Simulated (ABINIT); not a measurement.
Planning a run of ABINIT 10.8.3 on MoS2 (P6_3/mmc). The input:

```
acell 3*1.0 Angstrom
rprim 
  3.137310000004 -0.000000000001 0.000000000000
  -1.568655000001 2.716990159551 0.000000000000
  0.000000000000 0.000000000000 12.200760000000
ntypat 2
znucl 42 16
natom 6
typat 1 1 2 2 2 2
xred 
  0.333333333333 0.666666666667 0.250000000000
  0.666666666667 0.333333333333 0.750000000000
  0.333333333333 0.666666666667 0.621212275236
  0.666666666667 0.333333333333 0.121212275236
  0.333333333333 0.666666666667 0.878787724764
  0.666666666667 0.333333333333 0.378787724764
pp_dirpath "pseudos"
pseudos "Mo.upf, S.upf"
ecut 36
ngkpt 6 6 2
nshiftk 1
shiftk 0 0 0
kptopt 1
chksymbreak 0
nband 33
occopt 1
tolvrs 1e-10
nstep 60
prtwf 0
indata_prefix "in"
outdata_prefix "out"
tmpdata_prefix "tmp"
```

The database entry behind the starting cell differs from later determinations by our own check (about 0.3 % long), so it need not match the best structure at ambient conditions.

```sh
OMP_NUM_THREADS=1 mpirun -n 8 abinit run.abi > log
```

**Question.** How long will it take on 8 MPI ranks of Arm Neoverse V2, shared host, and how much memory?

It took 27 s; on shared hardware allow 14 s to 55 s. Peak host memory was 0.81 GiB.

[Paths, hosts, dates, memory and timing lines, banners, echoed tables and standing remarks are left out of the program output.]

[Logs are printed without paths, hosts, clocks, repeated set-up lines and the standing remarks that a program may print on its own settings, such as how far it seeks lower states.]

[Runs of the session that timed out or met a known fault of the program may be left out.]

[Hosts, paths, dates, database ids (printed as entryN), source tags and the programs' standing remarks are cut or masked in the printed files.]

[G0W0 gaps are taken among the corrected bands and points alone; a level outside them can change the order at an edge.]

[Where the unnamed code stands beside ABINIT at settings called matched, ABINIT's density can come from a denser mesh and the files from another edition; pairs whose starting gaps differed by over 0.03 eV were left out, so agreement reads better than it is.]
